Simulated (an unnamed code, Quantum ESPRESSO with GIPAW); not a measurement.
# CO2: NMR parameters from first principles, part 2 of 2

What would the 13C NMR spectrum of CO2 look like, and which site gives which line?

Quantum ESPRESSO with GIPAW; PBEsol.

So far. Step 3 (GIPAW: job nmr): In this run the largest span is that of C (site symmetry mmm), with principal values -75.9, -70.4 and 254.3 ppm. On O the most shielded direction lies along its short bond to C: a field along the bond can't mix the bonding orbital with those across it, so the paramagnetic term is smallest there.

**4. Quadrupolar couplings**

Level of this step: DFT, PBEsol, plane-wave PAW, default files, scalar-relativistic, field gradients (unnamed code).

17O has a quadrupole moment, which couples to the field gradient and broadens the lines. The gradient is a property of the ground-state density and needs no response; it is taken from a second code that counts the whole PAW charge. C_Q = eQV_zz/h, with Q = -0.02558 barn for 17O.

This step: DFT, PBEsol, plane-wave PAW, default files (PAW set soft_2), scalar-relativistic, field gradients (unnamed code), on the same atoms.

The input, input.yaml:

```yaml
crystal:
  lattice:
    - [3.5161, 0.0, 0.0]
    - [0.0, 3.5161, 0.0]
    - [0.0, 0.0, 4.1043]
  atoms:
    - { symbol: O, position: [0.7337886552, 0.2662113448, 0.5] }
    - { symbol: O, position: [0.7662113448, 0.7662113448, 0.0] }
    - { symbol: O, position: [0.2662113448, 0.7337886552, 0.5] }
    - { symbol: O, position: [0.2337886552, 0.2337886552, 0.0] }
    - { symbol: C, position: [0.5, 0.5, 0.5] }
    - { symbol: C, position: [0.0, 0.0, 0.0] }
kpoints:
  mp_grid: { grid: [5, 5, 4] }
scf:
  occupations: { method: fixed }
hamiltonian:
  xc: pbesol
  pseudopotentials: { kind: paw, frozen_core: stored }
output:
  forces: false
  stress: false
  efg: { quadrupole_moments_barn: { O: -0.02558 } }
```

Command:

```console
dft run input.yaml --threads 4 --pin off --max-ram 8192MiB --backend cpu --events-out ev --progress --plain --runs-dir out
```

What it wrote:

```text
[... set-up, SCF cycles and energies left out ...]
--- PAW observables at the nuclei: V_zz in 10²¹ V/m², potentials from the cell's mean, atoms counted from 1 ---
  atom   1  O  V_zz =    +7.570818   η = 0.1375   by run symmetry: allowed   C_q = -4.6827 MHz
  atom   2  O  V_zz =    +7.570818   η = 0.1375   by run symmetry: allowed   C_q = -4.6827 MHz
  atom   3  O  V_zz =    +7.570818   η = 0.1375   by run symmetry: allowed   C_q = -4.6827 MHz
  atom   4  O  V_zz =    +7.570818   η = 0.1375   by run symmetry: allowed   C_q = -4.6827 MHz
  atom   5  C  V_zz =    -2.615532   η = 0.2230   by run symmetry: allowed
  atom   6  C  V_zz =    -2.615532   η = 0.2230   by run symmetry: allowed
[the lines on potentials at the nuclei are left out]
```

Elapsed: 0.29 s, on 4 threads of Arm Neoverse V2, shared host; peak memory 0.28 GiB; 0.75 s of CPU time.

Among nuclei of half-integer spin the second-order effect is largest for 17O on O (spin 5/2, C_Q -4.68 MHz): at 9.4 T it moves the centre of gravity of the MAS line by -45 ppm from δ_iso, and by a quarter of that at twice the field, by δ_Q = −(3/40)(C_Q/ν0)²(1 + η²/3)[I(I+1) − 3/4]/[I²(2I−1)²] × 10⁶ ppm with ν0 = 54.3 MHz.

**5. NMR parameters by site**

A shielding is counted from the bare nucleus and a shift from a reference compound, with the opposite sign. Here the reference is a mean over several measured solids, with the slope held at one.

To turn shieldings into shifts, lines fitted to measured solids are used. 13C: δ = (162.2 − σ), zero at TMS, fitted to 6 measured values, from C, KHCO3, Li2CO3, MgCO3, Na2CO3 and SiC, with a scatter of 0.77 ppm r.m.s., on σ without the shape term. Kinds of site that fitted badly were split off after the misses were seen, so the scatter is that of the points kept.

Covalently bonded atoms count as neighbours within 1.18 times the sum of their radii. Otherwise a cation's neighbours lie within 1.2 times its shortest bond (1.3 for large cations, each anion's radius taken off where they differ), and an anion's are the cations that count it.

| site | atom no. | atoms in cell | surroundings | bonds (Å) | δ_iso (ppm) | C_Q (MHz) | η_Q |
| --- | --- | --- | --- | --- | --- | --- | --- |
| O | 1 | 4 | bound to C | 1.163 | - | -4.68 | 0.14 |
| C | 5 | 2 | CO2 | 1.163 | 126.2 | - | - |

Simulated spectrum: 13C MAS at 8 kHz, 20 T (214.2 MHz), lines broadened by 1.1 ppm; rigid lattice, with dipolar and J couplings left out. Lines over 1.5 % of the strongest (ppm: area): 313.0: 0.02, 275.6: 0.08, 238.3: 0.42, 200.9: 1.00, 163.6: 0.65, 126.2: 0.38, 88.9: 0.15, 51.5: 0.40, 14.2: 0.28, -23.2: 0.31, -60.6: 0.15, -97.9: 0.06, -135.3: 0.02. Spinning sidebands lie 37.4 ppm apart.

Simulated spectrum: 17O fast MAS, 18.8 T (108.6 MHz), central transition to second order, lines broadened by 1.5 ppm; the axis counts ppm from the isotropic position of O, as −Δσ; rigid lattice, with dipolar and J couplings and satellite transitions left out.

offset (ppm), intensity and a bar:
```
      4.0       0.00 
      2.8       0.00 
      1.6       0.01 
      0.4       0.01 
     -0.7       0.02 #
     -1.9       0.07 ##
     -3.1       0.45 #############
     -4.3       0.85 #########################
     -5.1       1.00 ##############################
     -5.5       0.97 #############################
     -6.7       0.73 ######################
     -7.8       0.62 ##################
     -9.0       0.56 #################
    -10.2       0.53 ################
    -11.4       0.52 ################
    -12.5       0.53 ################
    -13.8       0.55 #################
    -15.0       0.63 ###################
    -16.1       0.80 ########################
    -16.6       0.84 #########################
    -17.3       0.73 ######################
    -18.5       0.36 ###########
    -19.6       0.13 ####
    -20.8       0.10 ###
    -22.0       0.09 ###
    -23.3       0.08 ##
    -24.4       0.08 ##
    -25.6       0.07 ##
    -26.8       0.07 ##
    -27.9       0.04 #
    -29.1       0.01 
    -30.3       0.00 
    -31.5       0.00 
    -32.7       0.00 
    -33.9       0.00 
    -35.0       0.00
```

Most prominent maxima (ppm: height): -5.1: 1.00, -16.6: 0.84.

**6. Other settings and structures**

Each row names what was changed: the structure as given shows what the relaxation did; another mesh tests the sampling of the zone; another cutoff tests the basis; another functional shows how far the paramagnetic term hangs on the exchange-correlation form.

Changes of σ_iso (ppm) against the run above (PBEsol, cutoffs 55 and 330 Ry, mesh 5×5×4).

```
                           run  f-sum miss      O     C
            structure as given      0.0015  +17.5  +3.7
                    mesh 6×6×5      0.0017   +0.0  -0.0
         cutoffs 70 and 420 Ry      9.0e-4   +0.2  -0.6
mesh 3×3×2 (coarse on purpose)       0.020   +0.9  +0.0
                      Wu-Cohen      0.0017   -1.3  -1.2
```

The largest move is +17.5 ppm, on O, from structure as given.

**7. What goes wrong with a poor setting**

For contrast, the same job on a spoilt input.

The input, nmr.in:

```
&inputgipaw
  job = 'cs'
  prefix = 'x'
  tmp_dir = './tmp/'
  restart_mode = 'from_scratch'
  verbosity = 'low'
  q_gipaw = 0.01
  spline_ps = .true.
  conv_threshold = 1.0d-11
  use_nmr_macroscopic_shape = .false.
  pawproj(1) = .true.
  pawproj(2) = .true.
/
```

Command:

```console
mpirun -np 4 gipaw.x -in nmr.in > nmr.out
```

What it wrote:

```text
[banner, memory and clock lines left out]
[a note of our patched build left out]

     Parallelizing q-star over 1 images

     IMPORTANT: XC functional enforced from input :
     Exchange-correlation= PBESOL
                           (   1   4  10   8   0   0   0)
     Any further DFT definition will be discarded
     Please, verify this is what you really want

     Check: negative core charge=   -0.000010
[...]
alpha_pv=     45.0983 eV

     spline_ps is .false., expect some extrapolation errors

     q-space interpolation up to    66.00 Rydberg

     GIPAW job: cs

     Error in routine gipaw_main:
     wrong or undefined job in input

     stopping ...
```

The program stopped with an error: Error in routine gipaw_main: wrong or undefined job in input. The fault: an unknown job. 

**8. What came out**

```yaml
13c_shift: 126.2 ppm
17o_shielding_without_shape_term: 113.2 ppm
17o_size_of_c_q: 4.68 MHz
```

**Reading.** 13C has one site (CO2), with isotropic shift 126.2 ppm. Going to mesh 6×6×5 changes no isotropic shielding by more than 0.025 ppm, so the main run is converged in that respect. Going to cutoffs 70 and 420 Ry changes no isotropic shielding by more than 0.62 ppm, so the main run is converged in that respect. The cheaper run with mesh 3×3×2 is off by 0.0094 ppm on C, and by 0.87 ppm at most. The largest change with the functional is 1.3 ppm in absolute shielding; part of that drops out once each functional has its own reference line. In PBE checks against another PAW code, field gradients made this way came out (cores as stored) 4 to 9 % larger on O (three silicas and corundum) and 6 % smaller on Al (corundum alone). This build of gipaw.x prints that it is not audited and that its numbers are no references by themselves. It also reports spline_ps as false although the input sets it; why was not traced. The field gradients use PAW files made for PBE. pw.x warned of eigenvalues not converged in some cycles of 5 ground-state runs, which then met the threshold.

[Banner, clock, file and message-heading lines were taken out of the pw.x and gipaw.x logs.]

[Logs are printed without paths, hosts, clocks, repeated set-up lines and the standing remarks that a program may print on its own settings, such as how far it seeks lower states.]

[Hosts, paths, dates, database ids (printed as entryN), source tags and the programs' standing remarks are cut or masked in the printed files.]

[Where no reference line passes its bar on scatter, no shift is given, so a measured shift of this compound may stand uncompared.]

[This study's Quantum ESPRESSO runs used a patched development version (8.0dev).]
